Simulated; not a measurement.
# Eu with antiparallel moments: spectral function in the small cell's zone

Aim: the bands of Eu with antiparallel moments unfolded onto the small cell's zone, to see what the magnetic order does to them. Spin–orbit coupling is left out of the bands unless a step names it.

Main program and level: unnamed code; DFT, LDA+U, plane-wave PAW, default files, scalar-relativistic.

## 1. Set-up

The structure is cubic, space group Im-3m (No. 229). The conventional cell has a = 4.606 Å, b = 4.606 Å, c = 4.606 Å, α = 90.00°, β = 90.00°, γ = 90.00°. Nearest to Eu lie 8 Eu at 3.99 Å. How the cell was made: magnetic; ordering vector: [0.5, 0.0, 0.0].

As a file:

```cif
data_structure
_symmetry_space_group_name_H-M 'P 1'
_symmetry_Int_Tables_number 1
_cell_length_a 7.9778
_cell_length_b 3.9889
_cell_length_c 3.9889
_cell_angle_alpha 109.471
_cell_angle_beta 109.471
_cell_angle_gamma 109.471
_cell_volume 97.72
loop_
_atom_site_label
_atom_site_type_symbol
_atom_site_fract_x
_atom_site_fract_y
_atom_site_fract_z
_atom_site_occupancy
Eu1 Eu 0.00000 0.00000 0.00000 1
Eu2 Eu 0.50000 0.00000 0.00000 1
```

## 2. Unfolding onto the small cell

The supercell folds the bands of 2 small cells together. Projecting each state on the small cell's wave vectors undoes that and gives the initial-state part of what angle-resolved photoemission maps, without matrix elements.

input.yaml

```yaml
crystal:
  lattice:
    - [-4.606, 4.606, 4.606]
    - [2.303, -2.303, 2.303]
    - [2.303, 2.303, -2.303]
  atoms:
    - { symbol: Eu, position: [0.0, 0.0, 0.0], spin: 7.0 }
    - { symbol: Eu, position: [0.5, 0.0, 0.0], spin: -7.0 }
magnetization:
  spin_polarized: true
kpoints:
  mp_grid: { grid: [10, 10, 10] }
scf:
  occupations: { method: fermi_dirac, width: 0.05 }
  n_extra_bands: 10
hamiltonian:
  xc: lda
  pseudopotentials: { kind: paw }
  hubbard: [{ species: Eu, l: f, u_eff: 6 }]
output:
  forces: true
  stress: true
  dos:
    projected: true
    de: 0.05
    e_range: [-30, 12]
    method: { smearing: { sigma: 0.1, scheme: gaussian } }
  eigenstates:
    kpoints:
      - [0.0, 0.0, 0.0]
      - [0.1, -0.05, 0.05]
      - [0.2, -0.1, 0.1]
      - [0.3, -0.15, 0.15]
      - [0.4, -0.2, 0.2]
      - [0.5, -0.25, 0.25]
      # [... 32 more points ...]
      - [0.25, 0.125, 0.375]
      - [0.125, 0.0625, 0.4375]
    e_range: [-9.0, 4.0]
    unfold: { supercell_matrix: [[2, 0, 0], [0, 1, 0], [0, 0, 1]] }
```

Started as:

```sh
> dft run input.yaml --threads 2 --pin off --max-ram 6144MiB --backend cpu --events-out ev --progress --plain --runs-dir out
```

Numbers of over 12 decimals in the logs are rounded to 6 here.

Output:

```text
Eu: projections on atomic orbitals take those of the free atom [Kr 4d10] 4f7 5s2 5p6 5d0 6s2, of charge +0.00 (hamiltonian.pseudopotentials.projection_atoms); the dataset's partial waves leave at most 1.0e-3 of an orbital's norm unspanned inside its sphere
scf.n_extra_bands = 10 over 17 filled bands (N_el = 34.0): the run solves 27 bands
Engine: dft, aarch64-unknown-linux-gnu
Pseudopotentials: kind: paw
Pseudopotential: Eu, paw, valence charge 17, recommended cutoff 420 eV (normal), Eu.paw
Functional definition: SPW92
  exchange = slater_x
  correlation = pw_c
Crystal: 2 atoms, lattice volume = 97.717 Å³
Basis set: ecut = 420 eV, 1921 PW (Γ)
Bands: 31, of which v1, the nominal top of the filled ones, is band 17 counted from 1 (16 counted from 0)
Symmetry: 8 space group operations
Space group: Cmmm (ITA 65), of the structure as read, at distance tolerance 4.6e-5 Å
Magnetic group: BNS 65.490 (UNI 588), of the structure as read, at distance tolerance 4.6e-5 Å
k-points: 186 of 1000
Non-local potential: Eu, projectors of the file, l = 0: 3, l = 1: 2, l = 2: 2, l = 3: 3
PAW form: soft (Blöchl's): semilocal exchange-correlation on the pseudo side does not see the compensation charge
PAW frozen core: Eu, regenerated for the run's functional, and the local potential with it (the file was generated under x = pbe(κ = 0.804, μ = 0.219515), c = pbe(β = 0.066725))
PAW one-centre angular grid: Eu, 590 points (default); XC on 64 Gauss nodes
Initial density: superposition of atomic densities (chi_scale 0.1, normalization cell)
Starting magnetic order: antiferromagnet; a translation exchanges its spin sublattices: spin-degenerate at every k-point
Initial wavefunctions: pseudopotential atomic-orbital guess
Functional: x = slater, c = lda
SCF iter   1: F=—  HF=-17127.125294 eV  |F-HF|=—  |Δ(HF+E_count)|=         —  Δρ=5.16e-2 (↑5.16e-2 ↓5.16e-2)  dr2=4.11e0  dr2_m=1.18e0  M=0.000 μB ∫|m|=14.164 μB  β_m=0.30  ethr=3.10e-3  ⟨swp⟩=4.9  Hψ=40982  notcnv=0  defer=10
preconditioner: auto → Kerker (q_TF=auto, 2.288 Å⁻¹)  [metal: Δε(μ)=0.027 eV  Ē_g=8.311 eV  σ=0.050 eV  W_gap=0.13  n_scr=22 (ndim 8)  ℏωp=15.9 eV  f_vac=0.000  D(μ)=1.49/eV (n_scr^D=2)]
spin=Collinear: Kerker preconditioning applied to the charge; magnetization (m = ρ↑ − ρ↓) channel mixes plain (no charge-response kernel on spin).
SCF iter   2: F=—  HF=-17128.211770 eV  |F-HF|=—  |Δ(HF+E_count)|=    1.09e0  Δρ=3.13e-2 (↑3.13e-2 ↓3.13e-2)  dr2=1.47e0  dr2_m=4.73e-1  M=0.000 μB ∫|m|=14.222 μB  β_m=0.45  ethr=3.10e-3  ⟨swp⟩=5.1  Hψ=29624  notcnv=0  defer=2
SCF iter   3: F=—  HF=-17130.217647 eV  |F-HF|=—  |Δ(HF+E_count)|=    2.01e0  Δρ=1.23e-2 (↑1.23e-2 ↓1.23e-2)  dr2=3.35e-1  dr2_m=6.22e-2  M=-0.000 μB ∫|m|=14.354 μB  β_m=0.66  ethr=3.10e-3  ⟨swp⟩=5.3  Hψ=30303  notcnv=0  defer=13
SCF iter   4: F=—  HF=-17130.564136 eV  |F-HF|=—  |Δ(HF+E_count)|=   3.46e-1  Δρ=3.18e-3 (↑3.16e-3 ↓3.18e-3)  dr2=1.87e-2  dr2_m=4.07e-3  M=0.000 μB ∫|m|=14.410 μB  β_m=0.73  ethr=9.84e-4  ⟨swp⟩=5.7  Hψ=30027  notcnv=0  defer=57
SCF iter   5: F=—  HF=-17130.593636 eV  |F-HF|=—  |Δ(HF+E_count)|=   2.95e-2  Δρ=1.06e-3 (↑1.06e-3 ↓1.05e-3)  dr2=4.68e-3  dr2_m=1.76e-4  M=-0.000 μB ∫|m|=14.394 μB  β_m=0.87  ethr=5.49e-5  ⟨swp⟩=2.6  Hψ=23296  notcnv=0  defer=9
SCF iter   6: F=—  HF=-17130.594456 eV  |F-HF|=—  |Δ(HF+E_count)|=   8.20e-4  Δρ=2.34e-4 (↑1.83e-4 ↓2.34e-4)  dr2=1.08e-4  dr2_m=8.94e-6  M=0.000 μB ∫|m|=14.392 μB  β_m=0.93  ethr=1.38e-5  ⟨swp⟩=3.1  Hψ=20849  notcnv=0  defer=10
SCF iter   7: F=—  HF=-17130.594470 eV  |F-HF|=—  |Δ(HF+E_count)|=   1.47e-5  Δρ=1.31e-4 (↑3.58e-5 ↓1.31e-4)  dr2=1.81e-5  dr2_m=3.10e-6  M=-0.000 μB ∫|m|=14.394 μB  β_m=0.83  ethr=3.18e-7  ⟨swp⟩=2.1  Hψ=20126  notcnv=0  defer=1
Bands: 27, of which v1, the nominal top of the filled ones, is band 17 counted from 1 (16 counted from 0)
Initial density: handed on by an earlier stage of this run
iter 1 solved again at ethr=5.74e-8 eV; its pass at ethr=2.94e-6 eV (dr2=1.95e-5 eV) is discarded
SCF iter   1: F=—  HF=-17130.594471 eV  |F-HF|=—  |Δ(HF+E_count)|=         —  Δρ=1.19e-4 (↑3.76e-5 ↓1.19e-4)  dr2=1.52e-5  dr2_m=2.55e-6  M=-0.000 μB ∫|m|=14.393 μB  ethr=5.74e-8  ⟨swp⟩=3.0  Hψ=81328  notcnv=0
iteration 1: the SCF starts in the orbital order of the open f shells that the search before it chose, by its bands or by converging an SCF in each of two, with that order's moments; no other order was found more than 0.2 meV higher (one found slightly lower counts as degenerate)
preconditioner: auto → Kerker (q_TF=auto, 2.288 Å⁻¹)  [metal: Δε(μ)=0.001 eV  Ē_g=11.928 eV  σ=0.050 eV  W_gap=0.01  n_scr=22 (ndim 8)  ℏωp=20.6 eV  f_vac=0.000  D(μ)=1.75/eV (n_scr^D=6)]
spin=Collinear: Kerker preconditioning applied to the charge; magnetization (m = ρ↑ − ρ↓) channel mixes plain (no charge-response kernel on spin).
SCF iter   2: F=—  HF=-17130.594492 eV  |F-HF|=—  |Δ(HF+E_count)|=   2.04e-5  Δρ=1.85e-4 (↑1.01e-4 ↓1.85e-4)  dr2=6.16e-5  dr2_m=7.05e-6  M=0.001 μB ∫|m|=14.393 μB  β_m=0.30  ethr=4.47e-8  ⟨swp⟩=2.0  Hψ=16488  notcnv=0
SCF iter   3: F=—  HF=-17130.594469 eV  |F-HF|=—  |Δ(HF+E_count)|=   2.30e-5  Δρ=5.31e-5 (↑3.33e-5 ↓5.31e-5)  dr2=1.05e-5  dr2_m=3.39e-7  M=0.000 μB ∫|m|=14.393 μB  β_m=0.35  ethr=4.47e-8  ⟨swp⟩=2.0  Hψ=15747  notcnv=0
SCF iter   4: F=—  HF=-17130.594466 eV  |F-HF|=—  |Δ(HF+E_count)|=   2.45e-6  Δρ=1.31e-5 (↑1.31e-5 ↓9.80e-6)  dr2=1.84e-6  dr2_m=1.41e-8  M=0.000 μB ∫|m|=14.394 μB  β_m=0.67  ethr=3.08e-8  ⟨swp⟩=2.0  Hψ=14151  notcnv=0
SCF iter   5: F=-17130.594466 eV  HF=-17130.594466 eV  |F-HF|=2.01e-8  |Δ(HF+E_count)|=   5.36e-7  Δρ=4.52e-6 (↑2.93e-6 ↓4.52e-6)  dr2=5.43e-8  dr2_m=3.99e-9  M=0.000 μB ∫|m|=14.394 μB  ethr=2.94e-10  ⟨swp⟩=6.7  Hψ=54186  notcnv=0
SCF 1 converged in 5 iterations: F = -17130.594466 eV  dr2 = 5.43e-8
  greatest PAW one-centre occupation: 1.002 electrons in one spin orbital (limit 2), on the Eu atom at site 0 (counted from 0), in its partial waves of l = 0
NSCF: frozen V_eff on 40 k-points
SCF converged after 12 iterations (7 of them in the search for the orbital order of the open f shells)
Magnetization: 0.0000 μB (17.0000 up, 17.0000 down)
Absolute magnetization: 14.3936 μB (∫|ρ↑−ρ↓|, with the PAW one-centre terms)
Spin contamination: 7.0738 ħ² per cell (⟨S²⟩ above its minimum at these occupations)
Per-site moments (μB) at R_I (Å): [(7.082807, 1.645427), (-7.082780, 1.645427)]
Free energy (F): -17130.594466 eV
Harris-Foulkes:  -17130.594466 eV  (|F-HF|=2.01e-8)
Internal energy: -17130.579642 eV  (E = F + TS)
E sigma→0 (E₀):  -17130.587054 eV
Entropy (-TS):   -0.014824 eV (-7.412 meV/atom)
Fermi energy:    7.308702 eV
--- Per-component energies (eV) ---
  E_band       = -180.513308
  E_kinetic    = 691.749903
  E_local      = -4624.436704  (includes V_loc(G=0)·N_el)
  E_nonlocal   = 981.272961
  E_hartree    = 1839.385105
  E_xc         = -343.550380
  E_vxc        = -394.894206  (∫ρ·V_xc dr)
  E_hubbard    = 0.094968  (on-site DFT+U / exact-exchange correction)
  E_vhub       = -41.731323  (the Hubbard potential's part of the band-sum identity)
  E_paw        = -12389.336383  (= ΣΔE_a)
  E_vpaw       = -471.245014  (= ΣTr[D̂ρ^β])
  E_aug_tail   = -0.000000  (compensation charges beyond the density's cutoff)
  E_ewald      = -3288.028888
  E_core_change = 2.269777  (= ΣΔE_core)
  E_smearing   = -0.014824  (= −TS)
  E_closure    = -0.000000  (closes the sum)
  Σ components = -17130.594466   (vs F -17130.594466, Δ=0.00e0)
--- Forces (eV/Å), atoms counted from 1 ---
  atom   1  Eu     0.00000000     0.00000000     0.00000000
  atom   2  Eu     0.00000000     0.00000000    -0.00000000
  max |Σ_I F_I| component: 1.26e-29 eV/Å
--- Stress (GPa, compression-positive) ---
       -2.421092       0.000000       0.000000
        0.000000      -2.268353       0.137184
        0.000000       0.137184      -2.268353
  P = ⅓ Tr σ = -2.3193 GPa (-23.193 kbar)
--- Band table (eV; the first three rows and the last of 372) ---
  k-point 0 ↑: bands = [... 13 lower, 4.5591, 4.5791, 4.6119, 6.1803, 8.1984, 8.2842, 9.5065, 9.5339, ... 6 higher]
  k-point 1 ↑: bands = [... 13 lower, 4.5578, 4.5751, 4.6026, 6.2700, 8.1578, 8.2187, 9.3871, 9.5291, ... 6 higher]
  k-point 2 ↑: bands = [... 13 lower, 4.5584, 4.5661, 4.5857, 6.4400, 7.9441, 8.2201, 9.0312, 9.1711, ... 6 higher]
  k-point 185 ↓: bands = [... 13 lower, 4.5928, 4.5956, 6.8639, 7.3744, 7.4201, 7.5694, 9.1734, 9.1735, ... 6 higher]
Occupation matrices written to <dir>
```

Run time: 87 s. Hardware: 2 threads of Arm Neoverse V1, shared host; peak memory 1.1 GiB; 2.9 min of CPU time.

This step gave:

| Item | Value |
| --- | --- |
| free energy | -17130.5945 eV |
| energy at zero smearing | -17130.5871 eV |
| smearing term TS | 0.01482 eV |
| Fermi energy | 7.309 eV |
| absolute magnetization | 14.39 μB |
| site moments | 7.083, -7.083 μB |
| symmetry operations | 8 |
| pressure | -2.319 GPa |
| zero of energy | Fermi level |
| share of occupied states in no projected shell | 0.0015 of the occupied states in the window |
| DOS at the Fermi level | 1.729 states/eV/cell |

A(k,E), total, spin up over k along the path and E. Zero: Fermi level.

Values in eV⁻¹, 12 rows by 16 columns, each cell a mean:
```
1.1 1.0 1.5 0.5 0.7 0.6 0.8 1.5 1.3 1.1 0.3 0.4 0.6 0.3 0.4 0.6
2.4 2.2 0.9 0.0 0.6 0.6 0.2 1.7 2.2 0.6 0.1 0.1 0.1 0.3 0.1 0.1
0.2 0.4 0.5 0.1 0.1 1.2 1.6 0.4 0.2 1.2 1.1 0.8 0.7 0.2 0.8 1.6
0.0 0.1 0.8 1.5 1.6 0.5 0.1 0.1 0.0 0.1 1.4 1.9 2.0 1.6 1.6 0.4
0.1 0.2 0.6 0.3 0.2 0.8 0.5 0.1 0.1 0.2 0.3 0.1 0.1 0.3 0.2 0.8
0.4 0.8 0.5 0.4 0.4 0.5 0.8 0.5 0.4 0.8 0.4 0.4 0.4 0.4 0.4 0.5
3.1 3.2 2.8 2.7 2.8 2.8 2.8 3.4 3.1 3.1 2.8 2.8 2.8 2.8 2.8 2.8
0.6 0.1 0.1 0.1 0.1 0.1 0.1 0.3 0.6 0.1 0.1 0.1 0.1 0.1 0.1 0.1
0.0 0.0 0.0 0.0 0.0 0.0 0.0 0.0 0.0 0.0 0.0 0.0 0.0 0.0 0.0 0.0
0.0 0.0 0.0 0.0 0.0 0.0 0.0 0.0 0.0 0.0 0.0 0.0 0.0 0.0 0.0 0.0
0.0 0.0 0.0 0.0 0.0 0.0 0.0 0.0 0.0 0.0 0.0 0.0 0.0 0.0 0.0 0.0
0.0 0.0 0.0 0.0 0.0 0.0 0.0 0.0 0.0 0.0 0.0 0.0 0.0 0.0 0.0 0.0
```
Columns: k along the path (Å⁻¹) from 0 to 6.34 (not evenly spaced); rows upwards: E (eV) from -8.7 to 3.59.

A(k,E), total, spin dn over k along the path and E. Zero: Fermi level.

Ten even steps from '_' (0.0 eV⁻¹) to '@' (5.7 eV⁻¹), each cell a mean:
```
::..__..::==________..::::----::--==..__..__..::__..__....::
..::::..::::____::________......::__________________________
**++++--::______..--______..++**==______________..__________
____::::__________..____..--..__..--________________________
______..____________::----________..::__________________::--
________..________........__________::==****++==____::++--..
__________--::::==::__________________......::::==--..::____
________....::--......________________..__________::::__..__
________..__________..::____________..____________________::
______..________________..__________________________________
......::....................................................
%%%%@@%%%%%%%%%%%%%%%%%%%%@@%%%%%%@@%%%%%%%%%%%%%%%%%%%%%%%%
..::______________________..::..::__________________________
..____________________________..____________________________
____________________________________________________________
____________________________________________________________
____________________________________________________________
____________________________________________________________
____________________________________________________________
____________________________________________________________
____________________________________________________________
____________________________________________________________
```
Columns: k along the path (Å⁻¹) from 0 to 6.34 (not evenly spaced); rows upwards: E (eV) from -8.7 to 3.59.

Peaks of A(k,E) at the labelled points: for each region the eleven nearest the zero at most, each over 6 % of that point's highest, and the highest may be left out; weight and spread sum the levels within three half widths or 0.3 eV, so near peaks share levels. Peaks of the spectral function:

```tsv
point	weight on	E (eV)	A (1/eV)	weight near the peak	rms spread of levels (eV)
Γ	total	-3.76	6.517	1.988	0
Γ	total	-2.76	18.54	6.999	0.049
Γ	total	2.22	13.66	5.734	0.084
Γ	total	3.36	3.646	2.322	0.108
Γ	total	3.56	5.28	2.322	0.108
H	total	-2.76	18.62	7	0.046
H	total	-0.36	12.15	3.903	0.016
N	total	-2.76	19.32	7	0.04
N	total	-1.22	4.145	2	0.086
N	total	-1.08	4.134	2	0.086
N	total	0.8	6.751	2	0.01
N	total	1.16	6.681	2	0.016
N	total	3.44	4.555	2	0.065
N	total	3.5	4.548	2	0.065
P	total	-2.78	21.29	6.983	0.02
P	total	0.48	17.81	5.86	0.022
P	total	3.48	5.813	1.822	0.023
```

The DOS has structure finer than the step of the table below, so its rows give means over 1 eV, whole bins alone (the curve runs from -21.9 to 3.67 eV). Peaks (eV: height): total -20.0: 24.5, -17.7: 20.7, -2.7: 58.2; Eu 4f -2.7: 57.6; Eu 5d -0.2: 2.43, 0.8: 5.72; Eu 6s -2.5: 0.547, -1.6: 0.743, -1.0: 0.725, 0.9: 0.276; Eu 6p* 0.7: 0.673.

* holds the states left over by the projection beside any projected weight of its own. DOS against E, zero at the Fermi level; means over each step; values in states/eV/cell:

```tsv
E (eV)	total	Eu 4f	Eu 5d	Eu 6s	Eu 6p*	Eu 5p
-21	0	0	0	0	0	5.7e-5
-20	6.00	7.7e-4	0.0427	0.0152	0	5.94
-19	0	0	0	0	0	0
-18	5.92	0.00106	0.0543	0.0203	0	5.84
-17	0.0822	0	2.6e-4	6.9e-5	0	0.0818
-16	0	0	0	0	0	0
-15	0	0	0	0	0	0
-14	0	0	0	0	0	0
-13	0	0	0	0	0	0
-12	0	0	0	0	0	0
-11	0	0	0	0	0	0
-10	0	0	0	0	0	0
-9	0	0	0	0	0	0
-8	0	0	0	0	0	0
-7	0	0	0	0	0	0
-6	0	0	0	0	0	0
-5	0	0	0	0	0	0
-4	0.0367	0	3.1e-4	0.0362	1.9e-4	0
-3	14.3	13.9	0.0548	0.351	0.00984	0
-2	0.833	0.0359	0.220	0.557	0.0202	0
-1	1.67	0.00554	1.04	0.574	0.0460	0
0	2.26	0.00856	2.00	0.157	0.0903	0
1	4.87	0.0212	4.27	0.194	0.384	0
2	2.11	0.0136	1.96	0.0829	0.0509	0
3	3.01	0.0256	2.74	0.123	0.126	0
```

Simulated valence spectra by photon energy, shown to 13 eV, since a deeper line would dwarf them at some energies; the 100 % can be that line's tail at the edge; this run's widths, added to any smearing of the DOS itself: Gaussian 0.45 eV, Lorentzian 0.2 eV plus 0.03 an eV of depth. The intensity by binding energy, zero at the Fermi level; values in % of the maximum within 13 eV:

```tsv
binding energy (eV)	21.2 eV	150 eV	1253.6 eV	1486.7 eV	9251.7 eV
-1.0	2.41	0.270	0.329	0.347	1.59
-0.5	7.53	0.365	0.528	0.574	3.06
0.0	56.7	0.558	1.73	2.05	15.7
0.5	81.4	0.845	2.57	3.04	26.2
1.0	62.8	1.34	2.74	3.13	27.4
1.5	33.9	2.59	3.39	3.63	23.0
2.0	21.8	8.23	8.64	8.78	22.8
2.5	65.9	62.2	62.3	62.4	67.8
3.0	70.0	70.2	70.2	70.2	71.9
3.5	10.3	9.50	9.58	9.61	13.9
4.0	3.20	2.72	2.76	2.78	4.80
4.5	1.66	1.31	1.35	1.36	2.85
5.0	1.04	0.778	0.812	0.825	2.28
5.5	0.726	0.516	0.550	0.563	2.06
6.0	0.538	0.368	0.403	0.417	1.99
6.5	0.416	0.276	0.313	0.328	2.01
7.0	0.333	0.215	0.255	0.270	2.08
7.5	0.273	0.172	0.215	0.232	2.19
8.0	0.228	0.142	0.188	0.206	2.34
8.5	0.193	0.119	0.170	0.189	2.53
9.0	0.166	0.102	0.157	0.179	2.76
9.5	0.145	0.0880	0.150	0.174	3.04
10.0	0.127	0.0774	0.146	0.173	3.38
10.5	0.112	0.0690	0.146	0.177	3.79
11.0	0.100	0.0624	0.150	0.185	4.29
11.5	-	0.0572	0.158	0.197	4.90
12.0	-	0.0532	0.170	0.216	5.68
12.5	-	0.0503	0.187	0.241	6.66
```

Maxima picked by a test of local sharpness, so broad peaks and shoulders can be missing; peaks within 0.45 eV of a curve's cut are left out. Valence peaks, by row:

```tsv
photon energy (eV)	binding energy (eV)	height (% of the maximum within 13 eV)	main shell	its share (%)
21.2	2.75	100	Eu 4f	93.78
21.2	0.3	86.07	Eu 5d	99.04
150	2.75	100	Eu 4f	99.97
1254	20.05	15.49	Eu 5p	99.64
1254	17.75	16.36	Eu 5p	99.54
1254	2.75	100	Eu 4f	99.73
1487	20.05	21.21	Eu 5p	99.69
1487	17.75	22.39	Eu 5p	99.6
1487	2.75	100	Eu 4f	99.64
9252	20.05	698.7	Eu 5p	99.91
9252	17.75	737.1	Eu 5p	99.89
9252	2.75	100	Eu 4f	88.74
9252	0.9	27.72	Eu 5d	47.29
```

Window up to 3.7 eV. Shell moments, by row:

```tsv
element	shell	occupied states an atom	centre of occupied part (eV)	rms width of occupied part (eV)	centre up to the window's top (eV)	rms width up to the window's top (eV)
Eu	6s	0.843	-2.107	2.611	-1.047	2.985
Eu	5p	5.93	-18.9	1.143	-18.9	1.143
Eu	6p*	0.05191	-1.134	0.8222	1.252	1.454
Eu	5d	1.183	-1.506	3.635	1.245	2.235
Eu	4f	6.989	-2.771	0.2079	-2.745	0.4197
```

(Continued in part 2 of 2.)

[Logs are printed without paths, hosts, clocks, repeated set-up lines and the standing remarks that a program may print on its own settings, such as how far it seeks lower states.]

[Hosts, paths, dates, database ids (printed as entryN), source tags and the programs' standing remarks are cut or masked in the printed files.]

[Maps of the electrostatic potential energy from the program leave out the sawtooth potential of an applied field or a dipole correction, so their vacuum need not be flat; work functions include it.]
